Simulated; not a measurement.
# InGaP2: band edges against volume, part 2 of 4

Aim: follow the gap, extrema and masses of InGaP2 with volume. The cell was relaxed beforehand at this level; its volume lies 3.8 % under that of the starting entry.

DFT PBEsol, scalar-relativistic, plane waves, PAW.

So far, gap on the ground-state mesh (eV): step 2 (tighter thresholds) 0.657.

## 5. Effective masses, V/V0 1.06

Central differences along 13 directions give the curvature at each extremum. Two step lengths are used, which the caption names.

Contents of input.yaml:

```yaml
crystal:
  lattice:
    - [2.0401179178, 1.1778627969, 6.6807374932]
    - [-2.0401179178, 1.1778627969, 6.6807374932]
    - [0.0, -2.3557250902, 6.680737582]
  atoms:
    - { symbol: In, position: [0.4997413098, 0.4997413098, 0.4997413098] }
    - { symbol: Ga, position: [0.9995988287, 0.9995988287, 0.9995988287] }
    - { symbol: P, position: [0.8803082078, 0.8803082078, 0.8803082078] }
    - { symbol: P, position: [0.3703526537, 0.3703526537, 0.3703526537] }
kpoints:
  mp_grid: { grid: [12, 12, 12] }
hamiltonian:
  xc: pbesol
scf:
  occupations: { method: gaussian, width: 0.01 }
  n_extra_bands: 10
output:
  eigenvalues: true
  eigenstates:
    kpoints:
      - [0.0, 0.0, 0.0]
      - [0.002597559, -0.002597559, 0.0]
      - [0.001499701, 0.001499701, -0.002999402]
      - [0.008506179, 0.008506179, 0.008506179]
      - [0.002897201, -0.000776302, -0.002120898]
      - [0.000776302, -0.002897201, 0.002120898]
      - [0.007851528, 0.004178026, 0.006014777]
      - [-0.004178026, -0.007851528, -0.006014777]
      [... 151 more points cut here ...]
checkpoint:
  read: start.run
  write: ck
  compress: false
  write_wavefunctions: false
  write_every: 100000
```

The run is started by

```
dft run input.yaml --threads 4 --pin off --max-ram 8192MiB --backend cpu --events-out ev --progress --plain --runs-dir out
```

Numbers of over 12 decimals in the logs are rounded to 6 here.

What it wrote:

```text
[...]
Crystal: 4 atoms, lattice volume = 96.322 Å³
Basis set: ecut = 420 eV, 1901 PW (Γ), FFT grids on a1−a3, a2−a3, a3
Bands: 28, of which v1, the nominal top of the filled ones, is band 18 counted from 1 (17 counted from 0)
Symmetry: 6 space group operations
[...]
k-points: 189 of 1728 (time reversal used)
[...]
SCF iter   3: F=-10749.712520 eV  HF=-10749.712520 eV  |F-HF|=9.15e-10  |Δ(HF+E_count)|=   1.31e-9  Δρ=1.11e-6  dr2=6.45e-10  ethr=6.69e-12  ⟨swp⟩=1.0  Hψ=13243  notcnv=0
SCF 1 converged in 3 iterations: F = -10749.712520 eV  dr2 = 6.45e-10
[...]
SCF converged after 3 iterations
Free energy (F): -10749.712520 eV
[...]
Internal energy: -10749.712520 eV  (E = F + TS)
E sigma→0 (E₀):  -10749.712520 eV
Fermi energy:    6.495575 eV
[...]
--- Band table (eV; the first three rows and the last of 189) ---
  k-point 0: bands = [... 14 lower, 5.1798, 6.1181, 6.3051, 6.3051, 6.6859, 7.7571, 10.0618, 10.0618, ... 6 higher]
  k-point 1: bands = [... 14 lower, 5.0949, 5.4885, 6.0575, 6.1542, 7.4083, 8.2160, 9.9367, 10.2793, ... 6 higher]
  k-point 2: bands = [... 14 lower, 4.4000, 4.8855, 5.7439, 5.7982, 8.1447, 8.8572, 9.7378, 10.5985, ... 6 higher]
  k-point 188: bands = [... 14 lower, 5.3957, 5.3957, 5.9302, 5.9302, 7.3443, 8.4685, 10.5367, 10.5367, ... 6 higher]
```

Wall time 16 s (4 threads of Arm Neoverse V2, shared host); peak memory 0.68 GiB; 62 s of CPU time.

Numbers from this step:

```yaml
gap: 0.3808 eV
least_direct_gap_at_the_extrema: 0.3808 eV
```

Principal masses from central differences at 0.008 and 0.03 1/Å; none where several bands meet, where no mass tensor could be fitted or where the gap at the point is too small for a parabola. Band extrema:

| band | point | k1 | k2 | k3 | valleys in the zone | degeneracy | E - E_VBM (eV) | direct gap there (eV) | m1 (m_e) | m2 (m_e) | m3 (m_e) | DOS mass of one valley (m_e) | conductivity mass (m_e) | non-parabolicity (1/eV) |
| --- | --- | --- | --- | --- | --- | --- | --- | --- | --- | --- | --- | --- | --- | --- |
| conduction | Γ | 0 | 0 | 0 | 1 | 1 | 0.3808 | 0.3808 | 0.0421 | 0.0421 | 0.0621 | 0.0479 | 0.0471 | 2.4 |
| conduction | F | 0 | -0.5 | -0.5 | 3 | 1 | 1.119 | 2.096 | 0.127 | 0.158 | 2.86 | 0.386 | 0.206 | - |
| valence | Γ | 0 | 0 | 0 | 1 | 2 | 0 | 0.3808 | - | - | - | - | - | - |

Cartesian directions of the cell. Directional masses, by row:

| band | point | branch from the edge | offset from the edge (eV) | m along 100 (m_e) | m along 010 (m_e) | m along 001 (m_e) | m along 110 (m_e) | m along 101 (m_e) | m along 011 (m_e) | m along 111 (m_e) |
| --- | --- | --- | --- | --- | --- | --- | --- | --- | --- | --- |
| conduction | Γ | 1 | 0 | 0.0421 | 0.0421 | 0.0622 | 0.0421 | 0.0501 | 0.0501 | 0.0471 |
| conduction | F | 1 | 0 | 0.384 | 0.164 | 0.171 | 0.757 | 0.177 | 0.147 | 0.231 |
| valence | Γ | 1 | 0 | 0.626 | 0.624 | 1.05 | 0.625 | 0.824 | 2.32 | 0.517 |
| valence | Γ | 2 | 0 | 0.0397 | 0.0397 | 1.05 | 0.0397 | 0.0768 | 0.0725 | 0.0607 |

Band alignment, in eV, zero at the valence-band maximum:

|  | energy (eV) |
| --- | --- |
| conduction Γ | 0.38 |
| conduction F | 1.12 |
| valence Γ | 0.00 |
| valence Γ | 0.00 |

At V/V0 = 1.06 the gap is 0.38 eV, from Γ to Γ.

## 6. Another volume, V/V0 1.03

The next volume of the series.

The cell differs from the one that the last finished run ended in (a 7.084 → 7.025 Å, b 7.084 → 7.025 Å, c 7.084 → 7.025 Å).

Contents of input.yaml:

```yaml
crystal:
  lattice:
    - [2.0192692925, 1.165825836, 6.6264026996]
    - [-2.0192692925, 1.165825836, 6.6264026996]
    - [0.0, -2.3316511727, 6.6264027874]
  atoms:
    - { symbol: In, position: [0.4992830102, 0.4992830102, 0.4992830102] }
    - { symbol: Ga, position: [0.9999420594, 0.9999420594, 0.9999420594] }
    - { symbol: P, position: [0.8806359007, 0.8806359007, 0.8806359007] }
    - { symbol: P, position: [0.3701400297, 0.3701400297, 0.3701400297] }
kpoints:
  mp_grid: { grid: [12, 12, 12] }
hamiltonian:
  xc: pbesol
scf:
  occupations: { method: gaussian, width: 0.02 }
output:
  forces: true
  stress: true
  eigenvalues: true
relax:
  adjacent_minimum: "off"
  f_tol: 0.001
  max_steps: 60
  cell: { stress_tol: 0.02, fix: [volume] }
```

What it wrote:

```text
[...]
Crystal: 4 atoms, lattice volume = 93.596 Å³
Basis set: ecut = 420 eV, 1853 PW (Γ), FFT grids on a1−a3, a2−a3, a3, exchange–correlation on 54×54×96 points (8 copies of the dense FFT grid, shifted against one another)
Bands: 22, of which v1, the nominal top of the filled ones, is band 18 counted from 1 (17 counted from 0)
Symmetry: 6 space group operations
[...]
--- Relaxed structure (4 steps of the walk, 4 accepted, 1 SCFs on fresh bases) ---
[...]
cell:  # Å, volume = 93.5959 Å³
    - [2.019993, 1.166243, 6.621658]
    - [-2.019993, 1.166243, 6.621658]
    - [0, -2.332486, 6.621658]
  atoms:
    - { symbol: In, position: [0.499518, 0.499518, 0.499518] }
    - { symbol: Ga, position: [0.999766, 0.999766, 0.999766] }
    - { symbol: P, position: [0.880461, 0.880461, 0.880461] }
    - { symbol: P, position: [0.370256, 0.370256, 0.370256] }
[key lines of the parts left out:]
SCF converged after 7 iterations
Free energy (F): -10749.761981 eV
Fermi energy:    6.924347 eV
P = ⅓ Tr σ = -2.0261 GPa (-20.261 kbar)
```

It took 42 s on 4 threads; peak memory 0.66 GiB; 2.8 min of CPU time.

Little changed from the start: no atom moved by 0.005 Å and no cell edge by 0.1 %.

## 7. Bands over the whole zone, band mesh 12×12×12, V/V0 1.03

Contents of input.yaml:

```yaml
crystal:
  lattice:
    - [2.0199926249, 1.166243452, 6.6216578966]
    - [-2.0199926249, 1.166243452, 6.6216578966]
    - [0.0, -2.3324864052, 6.6216579844]
  atoms:
    - { symbol: In, position: [0.4995176848, 0.4995176848, 0.4995176848] }
    - { symbol: Ga, position: [0.9997663785, 0.9997663785, 0.9997663785] }
    - { symbol: P, position: [0.8804611044, 0.8804611044, 0.8804611044] }
    - { symbol: P, position: [0.3702558324, 0.3702558324, 0.3702558324] }
kpoints:
  mp_grid: { grid: [12, 12, 12] }
  band_path:
    path:
      - [[0.0, 0.0, 0.0], [-0.5, -0.5, -0.5], [-0.5, -0.18734681, -0.81265319]]
      - [[-0.18734681, 0.18734681, -0.5], [0.0, 0.0, -0.5], [0.0, 0.0, 0.0], [0.0, 0.34367341, -0.34367341]]
      - [[-0.34367341, 0.0, -0.65632659], [-0.5, 0.0, -0.5], [0.0, 0.0, 0.0]]
    npoints: 8
hamiltonian:
  xc: pbesol
scf:
  occupations: { method: gaussian, width: 0.01 }
  n_extra_bands: 10
output:
  eigenvalues: true
  boltztrap: { nscf_kmesh: [12, 12, 12] }
checkpoint:
  read: start.run
  write: ck
  compress: false
  write_wavefunctions: false
  write_every: 100000
```

What it wrote:

```text
[...]
Crystal: 4 atoms, lattice volume = 93.596 Å³
Basis set: ecut = 420 eV, 1853 PW (Γ), FFT grids on a1−a3, a2−a3, a3
Bands: 28, of which v1, the nominal top of the filled ones, is band 18 counted from 1 (17 counted from 0)
Symmetry: 6 space group operations
[...]
k-points: 189 of 1728 (time reversal used)
[...]
--- Band table (eV; the first three rows and the last of 189) ---
  k-point 0: bands = [... 14 lower, 5.4774, 6.4619, 6.6651, 6.6651, 7.1830, 8.2104, 10.4029, 10.4029, ... 6 higher]
  k-point 1: bands = [... 14 lower, 5.3881, 5.8761, 6.3963, 6.5070, 7.8677, 8.6678, 10.2774, 10.6293, ... 6 higher]
  k-point 2: bands = [... 14 lower, 4.7605, 5.1683, 6.0723, 6.1359, 8.5917, 9.2977, 10.0869, 10.9541, ... 6 higher]
  k-point 188: bands = [... 14 lower, 5.6924, 5.6924, 6.2813, 6.2813, 7.7636, 8.9320, 10.8826, 10.8826, ... 6 higher]
[key lines of the parts left out:]
SCF converged after 3 iterations
Free energy (F): -10749.761982 eV
Fermi energy:    6.924145 eV
```

It took 18 s on 4 threads; peak memory 0.66 GiB; 69 s of CPU time.

Electronic bands along the path, in eV, zero at the Fermi level of the run; v1 is the highest filled band, c1 the lowest empty one:

| point | v4 | v3 | v2 | v1 | c1 | c2 | c3 | c4 |
| --- | --- | --- | --- | --- | --- | --- | --- | --- |
| Γ | -1.45 | -0.46 | -0.26 | -0.26 | 0.26 | 1.29 | 3.48 | 3.48 |
| halfway | -1.36 | -1.36 | -0.43 | -0.43 | 0.74 | 1.82 | 3.72 | 3.72 |
| T | -1.23 | -1.23 | -0.64 | -0.64 | 0.84 | 2.01 | 3.96 | 3.96 |
| halfway | -2.73 | -2.62 | -1.83 | -1.59 | 2.30 | 2.86 | 2.94 | 3.74 |
| H2 | -3.86 | -3.58 | -2.38 | -2.15 | 2.22 | 2.34 | 4.38 | 4.78 |
| jump to H0 | -3.86 | -3.58 | -2.38 | -2.15 | 2.22 | 2.34 | 4.38 | 4.78 |
| halfway | -3.73 | -3.52 | -2.61 | -2.29 | 3.14 | 3.36 | 3.82 | 4.26 |
| L | -3.34 | -3.21 | -2.42 | -1.89 | 1.64 | 2.50 | 4.01 | 4.20 |
| halfway | -3.25 | -2.01 | -1.37 | -1.21 | 1.90 | 2.64 | 3.12 | 4.62 |
| Γ | -1.45 | -0.46 | -0.26 | -0.26 | 0.26 | 1.29 | 3.48 | 3.48 |
| halfway | -3.55 | -2.68 | -2.18 | -0.85 | 2.34 | 3.28 | 3.79 | 4.12 |
| S0 | -3.99 | -3.51 | -2.49 | -2.14 | 2.00 | 3.15 | 3.80 | 4.75 |
| jump to S2 | -3.99 | -3.51 | -2.49 | -2.14 | 2.00 | 3.15 | 3.80 | 4.75 |
| halfway | -3.46 | -2.64 | -2.36 | -1.66 | 1.54 | 2.01 | 2.74 | 3.89 |
| F | -2.81 | -2.79 | -1.39 | -1.28 | 0.89 | 1.31 | 1.66 | 4.29 |
| halfway | -3.16 | -2.23 | -0.97 | -0.85 | 1.28 | 2.14 | 3.97 | 4.28 |
| Γ | -1.45 | -0.46 | -0.26 | -0.26 | 0.26 | 1.29 | 3.48 | 3.48 |

The path shows a direct gap of 0.52 eV (valence top at Γ, conduction bottom at Γ).

## 8. Curvature at the band edges, V/V0 1.03

input.yaml, the sections that differ from step 7:

```yaml
kpoints:
  mp_grid: { grid: [12, 12, 12] }
output:
  eigenvalues: true
  eigenstates:
    kpoints:
      - [0.0, 0.0, 0.0]
      - [0.002571934, -0.002571934, 0.0]
      - [0.001484907, 0.001484907, -0.002969814]
      - [0.008430957, 0.008430957, 0.008430957]
      - [0.00286862, -0.000768644, -0.002099976]
      - [0.000768644, -0.00286862, 0.002099976]
      - [0.007780219, 0.004142954, 0.005961587]
      - [-0.004142954, -0.007780219, -0.005961587]
      [... 151 more points cut here ...]
# crystal, hamiltonian, scf, checkpoint: as in step 7
```

What it wrote:

```text
[...]
Crystal: 4 atoms, lattice volume = 93.596 Å³
Basis set: ecut = 420 eV, 1853 PW (Γ), FFT grids on a1−a3, a2−a3, a3
Bands: 28, of which v1, the nominal top of the filled ones, is band 18 counted from 1 (17 counted from 0)
Symmetry: 6 space group operations
[...]
k-points: 189 of 1728 (time reversal used)
[...]
--- Band table (eV; the first three rows and the last of 189) ---
  k-point 0: bands = [... 14 lower, 5.4774, 6.4619, 6.6651, 6.6651, 7.1830, 8.2104, 10.4029, 10.4029, ... 6 higher]
  k-point 1: bands = [... 14 lower, 5.3881, 5.8761, 6.3963, 6.5070, 7.8677, 8.6678, 10.2774, 10.6293, ... 6 higher]
  k-point 2: bands = [... 14 lower, 4.7605, 5.1683, 6.0723, 6.1359, 8.5917, 9.2977, 10.0869, 10.9541, ... 6 higher]
  k-point 188: bands = [... 14 lower, 5.6924, 5.6924, 6.2813, 6.2813, 7.7636, 8.9320, 10.8826, 10.8826, ... 6 higher]
[key lines of the parts left out:]
SCF converged after 3 iterations
Free energy (F): -10749.761982 eV
Fermi energy:    6.924145 eV
```

Wall time 15 s (4 threads); peak memory 0.66 GiB; 61 s of CPU time.

Principal masses from central differences at 0.008 and 0.03 1/Å; none where several bands meet, where no mass tensor could be fitted or where the gap at the point is too small for a parabola. Band extrema:

| band | point | k1 | k2 | k3 | valleys in the zone | degeneracy | E - E_VBM (eV) | direct gap there (eV) | m1 (m_e) | m2 (m_e) | m3 (m_e) | DOS mass of one valley (m_e) | conductivity mass (m_e) | non-parabolicity (1/eV) |
| --- | --- | --- | --- | --- | --- | --- | --- | --- | --- | --- | --- | --- | --- | --- |
| conduction | Γ | 0 | 0 | 0 | 1 | 1 | 0.5179 | 0.5179 | 0.0559 | 0.0559 | 0.0825 | 0.0636 | 0.0626 | 1.8 |
| conduction | F | 0 | -0.5 | -0.5 | 3 | 1 | 1.151 | 2.171 | 0.129 | 0.175 | 3.2 | 0.417 | 0.218 | - |
| valence | Γ | 0 | 0 | 0 | 1 | 2 | 0 | 0.5179 | - | - | - | - | - | - |

At V/V0 = 1.03 the gap is 0.52 eV, from Γ to Γ, against 0.38 eV (Γ to Γ) at 1.06.

## 9. Another volume, V/V0 0.97

The next volume of the series.

The cell differs from the one that the last finished run ended in (a 7.020 → 6.886 Å, b 7.020 → 6.886 Å, c 7.020 → 6.886 Å).

Contents of input.yaml:

```yaml
crystal:
  lattice:
    - [1.9792731994, 1.1427340777, 6.4951521428]
    - [-1.9792731994, 1.1427340777, 6.4951521428]
    - [0.0, -2.2854676658, 6.4951522289]
  atoms:
    - { symbol: In, position: [0.4992830102, 0.4992830102, 0.4992830102] }
    - { symbol: Ga, position: [0.9999420594, 0.9999420594, 0.9999420594] }
    - { symbol: P, position: [0.8806359007, 0.8806359007, 0.8806359007] }
    - { symbol: P, position: [0.3701400297, 0.3701400297, 0.3701400297] }
kpoints:
  mp_grid: { grid: [12, 12, 12] }
hamiltonian:
  xc: pbesol
scf:
  occupations: { method: gaussian, width: 0.02 }
output:
  forces: true
  stress: true
  eigenvalues: true
relax:
  adjacent_minimum: "off"
  f_tol: 0.001
  max_steps: 60
  cell: { stress_tol: 0.02, fix: [volume] }
```

What it wrote:

```text
[...]
Crystal: 4 atoms, lattice volume = 88.144 Å³
Basis set: ecut = 420 eV, 1737 PW (Γ), FFT grids on a1−a3, a2−a3, a3, exchange–correlation on 54×54×96 points (8 copies of the dense FFT grid, shifted against one another)
Bands: 22, of which v1, the nominal top of the filled ones, is band 18 counted from 1 (17 counted from 0)
Symmetry: 6 space group operations
[...]
--- Relaxed structure (4 steps of the walk, 4 accepted, 1 SCFs on fresh bases) ---
[...]
cell:  # Å, volume = 88.1437 Å³
    - [1.978418, 1.142240, 6.500768]
    - [-1.978418, 1.142240, 6.500768]
    - [0, -2.284480, 6.500768]
  atoms:
    - { symbol: In, position: [0.499026, 0.499026, 0.499026] }
    - { symbol: Ga, position: [1.000120, 1.000120, 1.000120] }
    - { symbol: P, position: [0.880834, 0.880834, 0.880834] }
    - { symbol: P, position: [0.370021, 0.370021, 0.370021] }
[key lines of the parts left out:]
SCF converged after 6 iterations
Free energy (F): -10749.759924 eV
Fermi energy:    7.857053 eV
P = ⅓ Tr σ = 2.3914 GPa (23.914 kbar)
```

The job ended after 40 s (4 threads; peak memory 0.64 GiB; 2.6 min of CPU time).

The steps of the relaxation:

| step | energy less that of the first step (eV) | largest force component (eV/Å) | pressure (GPa) | volume (Å³) |
| --- | --- | --- | --- | --- |
| 1 | 0.0000 | 0.0513 | 2.43 | 88.14 |
| 2 | -0.0003 | 0.0137 | 2.39 | 88.14 |
| 3 | -0.0003 | 0.0033 | 2.39 | 88.14 |
| 4 | -0.0003 | 0.0009 | 2.39 | 88.14 |
| 5* | -0.0003 | 0.0009 | 2.39 | 88.14 |

Relaxation steps marked * repeat the geometry before them on a plane-wave basis chosen anew for their cell, so energy and pressure can jump there.

The run keeps the 6 symmetry operations that it works with, so distortions that break them were not tested.

| conventional cell, symmetrised | before | after | change |
| --- | --- | --- | --- |
| a (Å) | 3.959 | 3.957 | -0.0 % |
| b (Å) | 3.959 | 3.957 | -0.0 % |
| c (Å) | 19.485 | 19.502 | +0.1 % |
| volume (Å³/atom) | 22.04 | 22.04 | -0.0 % |

Final coordinates:

```xyz
4
Lattice="1.9784 1.1422 6.5008 -1.9784 1.1422 6.5008 0.0000 -2.2845 6.5008" Properties=species:S:1:pos:R:3 pbc="T T T"
In    0.0000    0.0000    9.7322
Ga    0.0000    0.0000   19.5046
P     0.0000    0.0000   17.1783
P     0.0000    0.0000    7.2163
```

The cell shrank by 0.0 % in volume. From the first step to the last the energy fell by 0.000 eV, across changes of basis, and the largest move was 0.005 Å (In1).

## 10. Band mesh and path, band mesh 12×12×12, V/V0 0.97

Contents of input.yaml:

```yaml
crystal:
  lattice:
    - [1.9784181147, 1.1422403944, 6.5007678472]
    - [-1.9784181147, 1.1422403944, 6.5007678472]
    - [0.0, -2.2844802989, 6.5007679333]
  atoms:
    - { symbol: In, position: [0.4990262347, 0.4990262347, 0.4990262347] }
    - { symbol: Ga, position: [1.0001195972, 1.0001195972, 1.0001195972] }
    - { symbol: P, position: [0.8808340504, 0.8808340504, 0.8808340504] }
    - { symbol: P, position: [0.3700211177, 0.3700211177, 0.3700211177] }
kpoints:
  mp_grid: { grid: [12, 12, 12] }
  band_path:
    path:
      - [[0.0, 0.0, 0.0], [-0.5, -0.5, -0.5], [-0.5, -0.18724899, -0.81275101]]
      - [[-0.18724899, 0.18724899, -0.5], [0.0, 0.0, -0.5], [0.0, 0.0, 0.0], [0.0, 0.34362449, -0.34362449]]
      - [[-0.34362449, 0.0, -0.65637551], [-0.5, 0.0, -0.5], [0.0, 0.0, 0.0]]
    npoints: 8
hamiltonian:
  xc: pbesol
scf:
  occupations: { method: gaussian, width: 0.01 }
  n_extra_bands: 10
output:
  eigenvalues: true
  boltztrap: { nscf_kmesh: [12, 12, 12] }
checkpoint:
  read: start.run
  write: ck
  compress: false
  write_wavefunctions: false
  write_every: 100000
```

What it wrote:

```text
[...]
Crystal: 4 atoms, lattice volume = 88.144 Å³
Basis set: ecut = 420 eV, 1737 PW (Γ), FFT grids on a1−a3, a2−a3, a3
Bands: 28, of which v1, the nominal top of the filled ones, is band 18 counted from 1 (17 counted from 0)
Symmetry: 6 space group operations
[...]
k-points: 189 of 1728 (time reversal used)
[...]
--- Band table (eV; the first three rows and the last of 189) ---
  k-point 0: bands = [... 14 lower, 6.1292, 7.2123, 7.4583, 7.4583, 8.2554, 9.2055, 11.1424, 11.1424, ... 6 higher]
  k-point 1: bands = [... 14 lower, 6.0300, 6.7114, 7.1404, 7.2840, 8.8739, 9.6527, 11.0173, 11.3886, ... 6 higher]
  k-point 2: bands = [... 14 lower, 5.5453, 5.7870, 6.7944, 6.8797, 9.5498, 10.2501, 10.8530, 11.7323, ... 6 higher]
  k-point 188: bands = [... 14 lower, 6.3429, 6.3429, 7.0534, 7.0534, 8.6804, 9.9346, 11.6317, 11.6317, ... 6 higher]
[key lines of the parts left out:]
SCF converged after 3 iterations
Free energy (F): -10749.759925 eV
Fermi energy:    7.856921 eV
```

It took 17 s on 4 threads; peak memory 0.64 GiB.

## 11. Curvature at the band edges, V/V0 0.97

input.yaml, the sections that differ from step 10:

```yaml
kpoints:
  mp_grid: { grid: [12, 12, 12] }
output:
  eigenvalues: true
  eigenstates:
    kpoints:
      - [0.0, 0.0, 0.0]
      - [0.002519, -0.002519, 0.0]
      - [0.001454346, 0.001454346, -0.002908691]
      - [0.008277035, 0.008277035, 0.008277035]
      - [0.00280958, -0.000752824, -0.002056755]
      - [0.000752824, -0.00280958, 0.002056755]
      - [0.007633949, 0.004071545, 0.005852747]
      - [-0.004071545, -0.007633949, -0.005852747]
      [... 151 more points cut here ...]
# crystal, hamiltonian, scf, checkpoint: as in step 10
```

What it wrote:

```text
[...]
Crystal: 4 atoms, lattice volume = 88.144 Å³
Basis set: ecut = 420 eV, 1737 PW (Γ), FFT grids on a1−a3, a2−a3, a3
Bands: 28, of which v1, the nominal top of the filled ones, is band 18 counted from 1 (17 counted from 0)
Symmetry: 6 space group operations
[...]
k-points: 189 of 1728 (time reversal used)
[...]
--- Band table (eV; the first three rows and the last of 189) ---
  k-point 0: bands = [... 14 lower, 6.1292, 7.2123, 7.4583, 7.4583, 8.2554, 9.2055, 11.1424, 11.1424, ... 6 higher]
  k-point 1: bands = [... 14 lower, 6.0300, 6.7114, 7.1404, 7.2840, 8.8739, 9.6527, 11.0173, 11.3886, ... 6 higher]
  k-point 2: bands = [... 14 lower, 5.5453, 5.7870, 6.7944, 6.8797, 9.5498, 10.2501, 10.8530, 11.7323, ... 6 higher]
  k-point 188: bands = [... 14 lower, 6.3429, 6.3429, 7.0534, 7.0534, 8.6804, 9.9346, 11.6317, 11.6317, ... 6 higher]
[key lines of the parts left out:]
SCF converged after 3 iterations
Free energy (F): -10749.759925 eV
Fermi energy:    7.856921 eV
```

It took 15 s on 4 threads; peak memory 0.64 GiB; 59 s of CPU time.

At V/V0 = 0.97 the gap is 0.80 eV, from Γ to Γ, against 0.52 eV (Γ to Γ) at 1.03.

(Part 2 of 4 ends here.)

[Launcher and loader lines and one remark on files are left out of these logs.]

[Logs are printed without paths, hosts, clocks, repeated set-up lines and the standing remarks that a program may print on its own settings, such as how far it seeks lower states.]

[Hosts, paths, dates, database ids (printed as entryN), source tags and the programs' standing remarks are cut or masked in the printed files.]
